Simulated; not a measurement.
# Charge state −1 of F_i (void) in SiO2 (P3_121)

Wanted: the geometry of F_i (void) at charge −1 in SiO2 (P3_121), and the states that it brings. We take a cell of 72 host atoms with 1 F put in.

Main program and level: unnamed code; plane-wave PAW DFT, r2SCAN; relaxation and single points of a defect supercell at fixed charge in a uniform background.

## (1) Starting point

The cell holds 73 atoms: 24 Si, 48 O and 1 F. Cell: a = 9.842 Å, b = 9.842 Å, c = 10.833 Å, α = 90.0°, β = 90.0°, γ = 120.0°. It derives from SiO2 (space group P3_121). Nearest the centre at fractional (1.000, 0.173, 0.083): F73 at 0.00 Å, O54 at 2.26 Å, O6 at 2.26 Å, O59 at 2.27 Å, O7 at 2.27 Å, O13 at 2.39 Å, O44 at 2.39 Å, Si1 at 2.47 Å. The cell carries charge −1.

As a file:

```xyz
73
Lattice="9.8422 0.0000 0.0000 -4.9211 8.5236 0.0000 0.0000 0.0000 10.8331" Properties=species:S:1:pos:R:3 pbc="T T T"
Si    1.3066    2.2631    0.0000
Si   -1.1539    1.9987    3.6110
Si    2.3079    0.0000    1.8055
O     0.3072    1.7610    4.2497
O     0.7818    3.6474    0.6387
O    -1.0891    3.1152    2.4442
O     1.3715    1.1466    1.1668
O     3.2424    0.6144    2.9723
O     2.7678    2.5008    4.7778
Si    1.3066    2.2631    5.4165
Si   -1.1539    1.9987    9.0276
Si    2.3079    0.0000    7.2220
O     0.3072    1.7610    9.6663
O     0.7818    3.6474    6.0552
O    -1.0891    3.1152    7.8608
O     1.3715    1.1466    6.5833
O     3.2424    0.6144    8.3889
O     2.7678    2.5008   10.1944
Si   -1.1539    6.5249    0.0000
Si   -3.6145    6.2605    3.6110
Si   -0.1527    4.2618    1.8055
O    -2.1533    6.0228    4.2497
O    -1.6787    7.9092    0.6387
O    -3.5496    7.3770    2.4442
O    -1.0891    5.4084    1.1668
O     0.7818    4.8762    2.9723
O     0.3072    6.7626    4.7778
Si   -1.1539    6.5249    5.4165
Si   -3.6145    6.2605    9.0276
Si   -0.1527    4.2618    7.2220
O    -2.1533    6.0228    9.6663
O    -1.6787    7.9092    6.0552
O    -3.5496    7.3770    7.8608
O    -1.0891    5.4084    6.5833
O     0.7818    4.8762    8.3889
O     0.3072    6.7626   10.1944
Si    6.2277    2.2631    0.0000
Si    3.7672    1.9987    3.6110
Si    7.2290    0.0000    1.8055
O     5.2283    1.7610    4.2497
O     5.7029    3.6474    0.6387
O     3.8320    3.1152    2.4442
O     6.2926    1.1466    1.1668
O     8.1635    0.6144    2.9723
O     7.6889    2.5008    4.7778
Si    6.2277    2.2631    5.4165
Si    3.7672    1.9987    9.0276
Si    7.2290    0.0000    7.2220
O     5.2283    1.7610    9.6663
O     5.7029    3.6474    6.0552
O     3.8320    3.1152    7.8608
O     6.2926    1.1466    6.5833
O     8.1635    0.6144    8.3889
O     7.6889    2.5008   10.1944
Si    3.7672    6.5249    0.0000
Si    1.3066    6.2605    3.6110
Si    4.7684    4.2618    1.8055
O     2.7678    6.0228    4.2497
O     3.2424    7.9092    0.6387
O     1.3715    7.3770    2.4442
O     3.8320    5.4084    1.1668
O     5.7029    4.8762    2.9723
O     5.2283    6.7626    4.7778
Si    3.7672    6.5249    5.4165
Si    1.3066    6.2605    9.0276
Si    4.7684    4.2618    7.2220
O     2.7678    6.0228    9.6663
O     3.2424    7.9092    6.0552
O     1.3715    7.3770    7.8608
O     3.8320    5.4084    6.5833
O     5.7029    4.8762    8.3889
O     5.2283    6.7626   10.1944
F     8.9886    1.4785    0.9028
```

Screening for the image-charge correction: ε∞ = (2.49, 2.49, 2.52), ε0 = (4.64, 4.64, 4.86), computed on the host (DFPT, PBEsol, on the r2SCAN cell), and a cell off the functional's own equilibrium shifts the ionic part.

The cell's shortest repeat is 9.8 Å.

## (2) Relaxation, r2SCAN

Random displacements of about 0.05 Å break the site symmetry at the start, so that the relaxation can reach a distorted minimum if there is one. Forces are taken at one point at (¼, ¼, ¼). The cell holds 1 electron more than the neutral one, with a uniform background that keeps it neutral on the whole.

Input file qm1.relax/input.yaml:

```yaml
crystal:
  lattice:
    - [4.92110207, 0.0, 0.0]
    - [-2.46055103, 4.2617994, 0.0]
    - [0.0, 0.0, 5.41653476]
  atoms:
    - { symbol: Si, position: [0.53102872, 0.53102872, 0.0] }
    - { symbol: Si, position: [0.0, 0.46897128, 0.66666667] }
    - { symbol: Si, position: [0.46897128, 0.0, 0.33333333] }
    - { symbol: O, position: [0.26903805, 0.413213, 0.78458424] }
    - { symbol: O, position: [0.586787, 0.85582505, 0.11791757] }
    - { symbol: O, position: [0.14417495, 0.73096195, 0.4512509] }
    - { symbol: O, position: [0.413213, 0.26903805, 0.21541576] }
    - { symbol: O, position: [0.73096195, 0.14417495, 0.5487491] }
    - { symbol: O, position: [0.85582505, 0.586787, 0.88208243] }
  supercell: [2, 2, 2]
  defects:
    - { interstitial: { symbol: F, position: [1.0, 0.173454, 0.083333] } }
total_charge: -1
basis:
  ecutwfc: 500
  xc_grid: 2
hamiltonian:
  xc: r2scan
  pseudopotentials: { kind: paw, paw: { folder: soft_1 } }
kpoints:
  mp_grid: { grid: [1, 1, 1], shift: [0.25, 0.25, 0.25] }
scf:
  occupations: { method: fixed }
  max_iter: 60
output:
  forces: true
  charged_corrections: { epsilon: [2.49, 2.49, 2.52], static_epsilon: [4.64, 4.64, 4.86] }
relax:
  f_tol: 0.02
  max_steps: 80
  random_displacement: { amplitude: 0.05, seed: 7241 }
checkpoint:
  write: "../qm1.relax.run"
  compress: false
  write_wavefunctions: true
  write_every: 100000
```

Started as:

```sh
dft run input.yaml --threads 4 --pin off --max-ram 7536MiB --backend cpu --events-out ev --progress --plain --runs-dir out
```

Numbers of over 12 decimals in the logs are rounded to 6 here.

The log of the run:

```text
[... repeated set-up lines and file paths are left out, and long positions are rounded to six places ...]
Engine: dft, aarch64-unknown-linux-gnu
Pseudopotentials: kind: paw
Pseudopotential: Si, paw, valence charge 4, recommended cutoff 500 eV (meta_gga), soft_1/Si.paw
Pseudopotential: O, paw, valence charge 6, recommended cutoff 500 eV (meta_gga), soft_1/O.paw
Pseudopotential: F, paw, valence charge 7, recommended cutoff 500 eV (meta_gga), soft_1/F.paw
Functional definition: r2SCAN
  parameter k0 = 0.174
  parameter k1 = 0.065
  parameter a1 = 4.9479
  exchange = r2scan_x(k0 = k0, k1 = k1, a1 = a1)
  correlation = r2scan_c
Crystal: 73 atoms, lattice volume = 908.797 Å³
Basis set: ecut = 500 eV, 23025 PW (Γ), exchange–correlation on 144×144×160 points (8 copies of the dense FFT grid, shifted against one another)
Bands: 269, of which v1, the nominal top of the filled ones, is band 196 counted from 1 (195 counted from 0)
Symmetry: 1 space group operations
k-points: 1
Non-local potential: Si, projectors of the file, l = 0: 2, l = 1: 2, l = 2: 1
Non-local potential: O, projectors of the file, l = 0: 2, l = 1: 2, l = 2: 1
Non-local potential: F, projectors of the file, l = 0: 2, l = 1: 2, l = 2: 1
PAW form: soft (Blöchl's): semilocal exchange-correlation on the pseudo side does not see the compensation charge
PAW frozen core: Si, regenerated for the run's functional (the file was generated under x = pbe(κ = 0.804, μ = 0.219515), c = pbe(β = 0.066725))
PAW frozen core: O, regenerated for the run's functional (the file was generated under x = pbe(κ = 0.804, μ = 0.219515), c = pbe(β = 0.066725))
PAW frozen core: F, regenerated for the run's functional (the file was generated under x = pbe(κ = 0.804, μ = 0.219515), c = pbe(β = 0.066725))
PAW one-centre angular grid: Si, 302 points (default); XC on 160 Gauss nodes
PAW one-centre angular grid: O, 302 points (default); XC on 160 Gauss nodes
PAW one-centre angular grid: F, 302 points (default); XC on 160 Gauss nodes
Initial density: superposition of atomic densities (chi_scale 0.1, normalization cell, long waves kept (reshape's long-wave potential 0.50 eV rms))
Initial wavefunctions: pseudopotential atomic-orbital guess
Functional: x = r2scan, c = r2scan; τ floored in thin density (d = 2e-4 eV/Å³)
SCF iter   1: F=—  HF=-43547.837886 eV  |F-HF|=—  |Δ(HF+E_count)|=         —  Δρ=1.30e-1  dr2=1.40e2  dr2_τ=1.66e1  ethr=3.10e-3  ⟨swp⟩=5.0  Hψ=882  notcnv=0  defer=71
preconditioner: auto → Resta (q_TF=auto, 2.372 Å⁻¹)  ε∞=2.9  [insulator: Δε(μ)=1.203 eV  Ē_g=15.176 eV  n_scr=212 (ndim 8)  ℏωp=21.2 eV  f_vac=0.004  ε∞_Penn≈2.9]
SCF iter   2: F=—  HF=-43516.603408 eV  |F-HF|=—  |Δ(HF+E_count)|=    3.12e1  Δρ=4.46e-2  dr2=9.53e0  dr2_τ=2.77e0  ethr=3.10e-3  ⟨swp⟩=3.0  Hψ=628  notcnv=0  defer=69
SCF iter   3: F=—  HF=-43519.470475 eV  |F-HF|=—  |Δ(HF+E_count)|=    2.87e0  Δρ=2.22e-2  dr2=2.44e0  dr2_τ=1.77e-1  ethr=2.43e-3  ⟨swp⟩=2.0  Hψ=429  notcnv=0  defer=70
SCF iter   4: F=—  HF=-43520.004953 eV  |F-HF|=—  |Δ(HF+E_count)|=   5.34e-1  Δρ=6.39e-3  dr2=2.19e-1  dr2_τ=2.11e-2  ethr=6.22e-4  ⟨swp⟩=3.0  Hψ=430  notcnv=0  defer=71
SCF iter   5: F=—  HF=-43519.964170 eV  |F-HF|=—  |Δ(HF+E_count)|=   4.08e-2  Δρ=1.33e-3  dr2=1.08e-2  dr2_τ=1.17e-3  ethr=5.59e-5  ⟨swp⟩=3.0  Hψ=437  notcnv=0  defer=71
SCF iter   6: F=—  HF=-43519.972620 eV  |F-HF|=—  |Δ(HF+E_count)|=   8.45e-3  Δρ=2.92e-4  dr2=7.71e-4  dr2_τ=8.43e-5  ethr=2.74e-6  ⟨swp⟩=2.0  Hψ=427  notcnv=0  defer=71
SCF iter   7: F=—  HF=-43519.973648 eV  |F-HF|=—  |Δ(HF+E_count)|=   1.03e-3  Δρ=1.30e-4  dr2=1.14e-4  dr2_τ=1.55e-5  ethr=1.97e-7  ⟨swp⟩=2.0  Hψ=387  notcnv=0  defer=71
SCF iter   8: F=-43519.973656 eV  HF=-43519.973652 eV  |F-HF|=4.30e-6  |Δ(HF+E_count)|=   3.15e-6  Δρ=2.80e-5  dr2=5.48e-6  dr2_τ=5.86e-7  ethr=2.55e-9  ⟨swp⟩=3.0  Hψ=1012  notcnv=0
SCF 1 converged in 8 iterations: F = -43519.973656 eV  dr2 = 5.48e-6
  greatest PAW one-centre occupation: 0.934 electrons in one spin orbital (limit 2), on the F atom at site 72 (counted from 0), in its partial waves of l = 0
relax step   1: F+E_penalty+E_count = -43519.97365585 eV  Δ(F+E_penalty+E_count) = +0.000e0 eV  max|allowed force component| = 4.263e0 eV/Å  Δτ_max = 0.0000 Å  (8 SCF iters, dr2 threshold 1.00e-5 eV, accepted)
[... the SCF cycles and remarks between the steps are left out from here to the last step ...]
relax step   2: F+E_penalty+E_count = -43522.72090179 eV  Δ(F+E_penalty+E_count) = -2.747e0 eV  max|allowed force component| = 2.987e0 eV/Å  Δτ_max = 0.1065 Å  (6 SCF iters, dr2 threshold 1.00e-4 eV, accepted)
relax step   3: F+E_penalty+E_count = -43524.93649902 eV  Δ(F+E_penalty+E_count) = -2.216e0 eV  max|allowed force component| = 6.312e-1 eV/Å  Δτ_max = 0.2000 Å  (6 SCF iters, dr2 threshold 1.00e-4 eV, accepted)
relax step   4: F+E_penalty+E_count = -43525.18317746 eV  Δ(F+E_penalty+E_count) = -2.467e-1 eV  max|allowed force component| = 8.218e-1 eV/Å  Δτ_max = 0.1918 Å  (7 SCF iters, dr2 threshold 2.49e-5 eV, accepted)
relax step   5: F+E_penalty+E_count = -43525.35555827 eV  Δ(F+E_penalty+E_count) = -1.724e-1 eV  max|allowed force component| = 9.556e-1 eV/Å  Δτ_max = 0.1962 Å  (6 SCF iters, dr2 threshold 4.22e-5 eV, accepted)
relax step   6: F+E_penalty+E_count = -43525.44804606 eV  Δ(F+E_penalty+E_count) = -9.249e-2 eV  max|allowed force component| = 5.659e-1 eV/Å  Δτ_max = 0.0831 Å  (6 SCF iters, dr2 threshold 1.00e-4 eV, accepted)
relax step   7: F+E_penalty+E_count = -43525.51633718 eV  Δ(F+E_penalty+E_count) = -6.829e-2 eV  max|allowed force component| = 5.681e-1 eV/Å  Δτ_max = 0.2000 Å  (6 SCF iters, dr2 threshold 1.00e-4 eV, accepted)
relax step   8: F+E_penalty+E_count = -43525.57829462 eV  Δ(F+E_penalty+E_count) = -6.196e-2 eV  max|allowed force component| = 1.124e-1 eV/Å  Δτ_max = 0.2000 Å  (6 SCF iters, dr2 threshold 1.00e-4 eV, accepted)
relax step   9: F+E_penalty+E_count = -43525.58645956 eV  Δ(F+E_penalty+E_count) = -8.165e-3 eV  max|allowed force component| = 8.092e-2 eV/Å  Δτ_max = 0.0489 Å  (8 SCF iters, dr2 threshold 7.90e-7 eV, accepted)
relax step  10: F+E_penalty+E_count = -43525.58747623 eV  Δ(F+E_penalty+E_count) = -1.017e-3 eV  max|allowed force component| = 1.134e-2 eV/Å  Δτ_max = 0.0125 Å  (6 SCF iters, dr2 threshold 4.09e-7 eV, accepted)
iter 1 solved again at ethr=9.47e-11 eV; its pass at ethr=3.10e-3 eV (dr2=3.71e-7 eV) is discarded
SCF iter   1: F=—  HF=-43525.587476 eV  |F-HF|=—  |Δ(HF+E_count)|=         —  Δρ=7.64e-6  dr2=3.71e-7  dr2_τ=2.90e-8  ethr=9.47e-11  ⟨swp⟩=1.0  Hψ=612  notcnv=0  defer=69
SCF iter   2: F=-43525.587476 eV  HF=-43525.587476 eV  |F-HF|=1.71e-8  |Δ(HF+E_count)|=   3.41e-8  Δρ=3.40e-6  dr2=7.86e-8  dr2_τ=3.36e-9  ethr=2.55e-11  ⟨swp⟩=3.0  Hψ=947  notcnv=0
SCF 11 converged in 2 iterations: F = -43525.587476 eV  dr2 = 7.86e-8
relax step  11: F+E_penalty+E_count = -43525.58747632 eV  Δ(F+E_penalty+E_count) = -8.685e-8 eV  max|allowed force component| = 1.136e-2 eV/Å  Δτ_max = 0.0000 Å  (2 SCF iters, accepted)
NSCF: frozen V_eff on 1 k-points
the band table was solved once a step of the walk had ended and its energy, with any forces and stress, was formed, with the checks that follow a solve (1466 applications of the Hamiltonian). They found nothing against the state; [...]
iter 1 solved again at ethr=2.00e-11 eV; its pass at ethr=3.10e-3 eV (dr2=7.85e-8 eV) is discarded
SCF iter   1: F=—  HF=-43525.587476 eV  |F-HF|=—  |Δ(HF+E_count)|=         —  Δρ=3.40e-6  dr2=7.85e-8  dr2_τ=3.37e-9  ethr=2.00e-11  ⟨swp⟩=1.0  Hψ=749  notcnv=0
SCF iter   2: F=-43525.587476 eV  HF=-43525.587476 eV  |F-HF|=1.66e-9  |Δ(HF+E_count)|=   7.17e-9  Δρ=1.59e-6  dr2=2.25e-8  dr2_τ=5.49e-10  ethr=2.00e-11  ⟨swp⟩=3.0  Hψ=665  notcnv=0
SCF 12 converged in 2 iterations: F = -43525.587476 eV  dr2 = 2.25e-8
NSCF: frozen V_eff on 1 k-points
the band table was solved once a step of the walk had ended and its energy, with any forces and stress, was formed, with the checks that follow a solve (939 applications of the Hamiltonian). They found nothing against the state; [...]
SCF converged after 2 iterations
Free energy (F): -43525.587476 eV
Harris-Foulkes:  -43525.587476 eV  (|F-HF|=1.66e-9)
Internal energy: -43525.587476 eV  (E = F + TS)
E sigma→0 (E₀):  -43525.587476 eV
Fermi energy:    3.051152 eV
--- Per-component energies (eV) ---
  E_band       = -1940.024016
  E_kinetic    = 9622.763237
  E_local      = -24097.893320  (includes V_loc(G=0)·N_el)
  E_nonlocal   = 3081.191302
  E_hartree    = 8878.929615
  E_xc         = -4809.627629
  E_vxc        = -6351.141921  (∫ρ·V_xc dr)
  E_paw        = -20614.855299  (= ΣΔE_a)
  E_vpaw       = -2350.548170  (= ΣTr[D̂ρ^β])
  E_aug_tail   = 0.013842  (compensation charges beyond the density's cutoff)
  E_vtau       = 397.731613  (kinetic-family band-sum trace: ∫τ·v_τ [+ j·A + Jᵃ·Aᵃ] dr)
  E_ewald      = -15582.710265
  E_core_change = -3.398960  (= ΣΔE_core)
  E_smearing   = -0.000000  (= −TS)
  E_closure    = 0.000000  (closes the sum)
  E_deformation_potential = -11.949590  (in the stress; not in F)
  Σ components = -43525.587476   (vs F -43525.587476, Δ=0.00e0)
--- Forces (eV/Å), atoms counted from 1 ---
  atom   1  Si    -0.00209383     0.00483850     0.00002681
  atom   2  Si    -0.00665227     0.00861162    -0.00505295
  [... 2 atoms left out ...]
  atom   5  O     -0.00094241     0.00176486     0.00523167
  atom   6  O     -0.00136853     0.00107889     0.00407428
  atom   7  O      0.00132462     0.00159513    -0.00465625
  [... 5 atoms left out ...]
  atom  13  O     -0.00272409     0.00034642     0.00836834
  [... 25 atoms left out ...]
  atom  39  Si    -0.00376400    -0.00296091     0.00853051
  [... 4 atoms left out ...]
  atom  44  O      0.00169567     0.00587576    -0.00316289
  [... 9 atoms left out ...]
  atom  54  O     -0.00147505     0.00208714    -0.00595312
  [... 4 atoms left out ...]
  atom  59  O     -0.00665093     0.01137046     0.00566995
  [... 13 atoms left out ...]
  atom  73  F      0.01083220    -0.00091050    -0.00645416
  max |Σ_I F_I| component: 1.71e-3 eV/Å
--- Charged-cell corrections in eV (Makov–Payne, q = -1.000 e, ε = [4.640, 4.640, 4.860]) ---
  F (periodic)     = -43525.587476  (uncorrected; the corrections below are reported, never added to it)
  E_corr1          = +0.447975  (monopole, q²α_M/2ε̄L, of the cell on which ε is isotropic)
  F Makov-Payne    = -43525.139502  (F + E_corr1; no measured alignment; for a localised charge, not one spread in a band: unchecked)
  no potential alignment in this run, which stands beside a crystal: run the host's input off dft write-host-input, and read the two finished runs by dft place-levels (neither reads a slab, a wire or a sheet, whose cell leaves a vacuum)
--- Band table (eV) ---
  k-point 0: bands = ["-19.4985", "-18.1802", "-18.0673", "-17.9995", [... 261 left out ...] "15.0624", "15.1329", "15.1702", "15.2171"]
--- Relaxed structure (11 steps of the walk, 11 accepted, 0 SCFs on fresh bases) ---
  F+E_penalty+E_count = -43525.58747632 eV   max|allowed force component| = 1.136e-2 eV/Å
  atoms:
    - { symbol: Si, position: [0.262974, 0.268284, 0.003048] }
    - { symbol: Si, position: [0.002789, 0.237551, 0.344280] }
    [... 2 atoms left out ...]
    - { symbol: O, position: [0.285514, 0.424254, 0.069105] }
    - { symbol: O, position: [0.083348, 0.385915, 0.251351] }
    - { symbol: O, position: [0.222414, 0.135959, 0.106223] }
    [... 5 atoms left out ...]
    - { symbol: O, position: [0.136719, 0.214286, 0.892093] }
    [... 25 atoms left out ...]
    - { symbol: Si, position: [0.770431, 0.028646, 0.156010] }
    [... 4 atoms left out ...]
    - { symbol: O, position: [0.856462, 0.078260, 0.295085] }
    [... 9 atoms left out ...]
    - { symbol: O, position: [0.929483, 0.315210, 0.922413] }
    [... 4 atoms left out ...]
    - { symbol: O, position: [0.753491, 0.898228, 0.052528] }
    [... 13 atoms left out ...]
    - { symbol: F, position: [-0.045050, 0.146142, 0.096100] }
```

Wall time 3.4 min (4 threads of Arm Neoverse V1, shared host); peak memory 2.1 GiB.

Relaxation path:

```csv
step,energy less that of the first step (eV),largest force component (eV/Å)
1,0.0000,4.2630
2,-2.7472,2.9867
3,-4.9628,0.6312
4,-5.2095,0.8218
5,-5.3819,0.9556
6,-5.4744,0.5659
7,-5.5427,0.5681
8,-5.6046,0.1124
9,-5.6128,0.0809
10,-5.6138,0.0113
11,-5.6138,0.0114
```

The atoms that moved most (Å, from the sites as typed, ahead of the random displacement, the mean shift of all atoms taken out):

```csv
atom,dx,dy,dz,length
F73,-0.313,-0.241,0.134,0.417
O59,-0.251,-0.261,-0.074,0.369
Si39,0.209,0.236,-0.119,0.337
O6,0.006,0.166,0.275,0.321
O54,-0.096,0.178,-0.206,0.288
O60,0.049,0.264,-0.014,0.269
O44,-0.123,0.045,0.220,0.256
Si56,0.025,0.237,-0.093,0.256
```

The largest force component ends at 0.0114 eV/Å, within the tolerance of 0.02 eV/Å. The energy fell by 5.61 eV, counted from the randomly displaced start.

Neighbours of F73 at the end:

```csv
atom,distance (Å)
Si39,1.719
O59,2.296
O44,2.321
O43,2.423
O54,2.606
O6,2.648
O7,2.686
O13,2.708
```

Among the atoms that came to bonding distance: Si39–F73 1.72 Å (from 2.47).

(Continued in part 2 of 2.)

[Logs are printed without paths, hosts, clocks, repeated set-up lines and the standing remarks that a program may print on its own settings, such as how far it seeks lower states.]

[Hosts, paths, dates, database ids (printed as entryN), source tags and the programs' standing remarks are cut or masked in the printed files.]

[A defect's name tells the site on which it was built; relaxed atoms can leave that site.]

[For some hosts the program warned that the k-mesh of the response run may be too coarse for force constants and the static dielectric constant; such warnings are not shown here.]
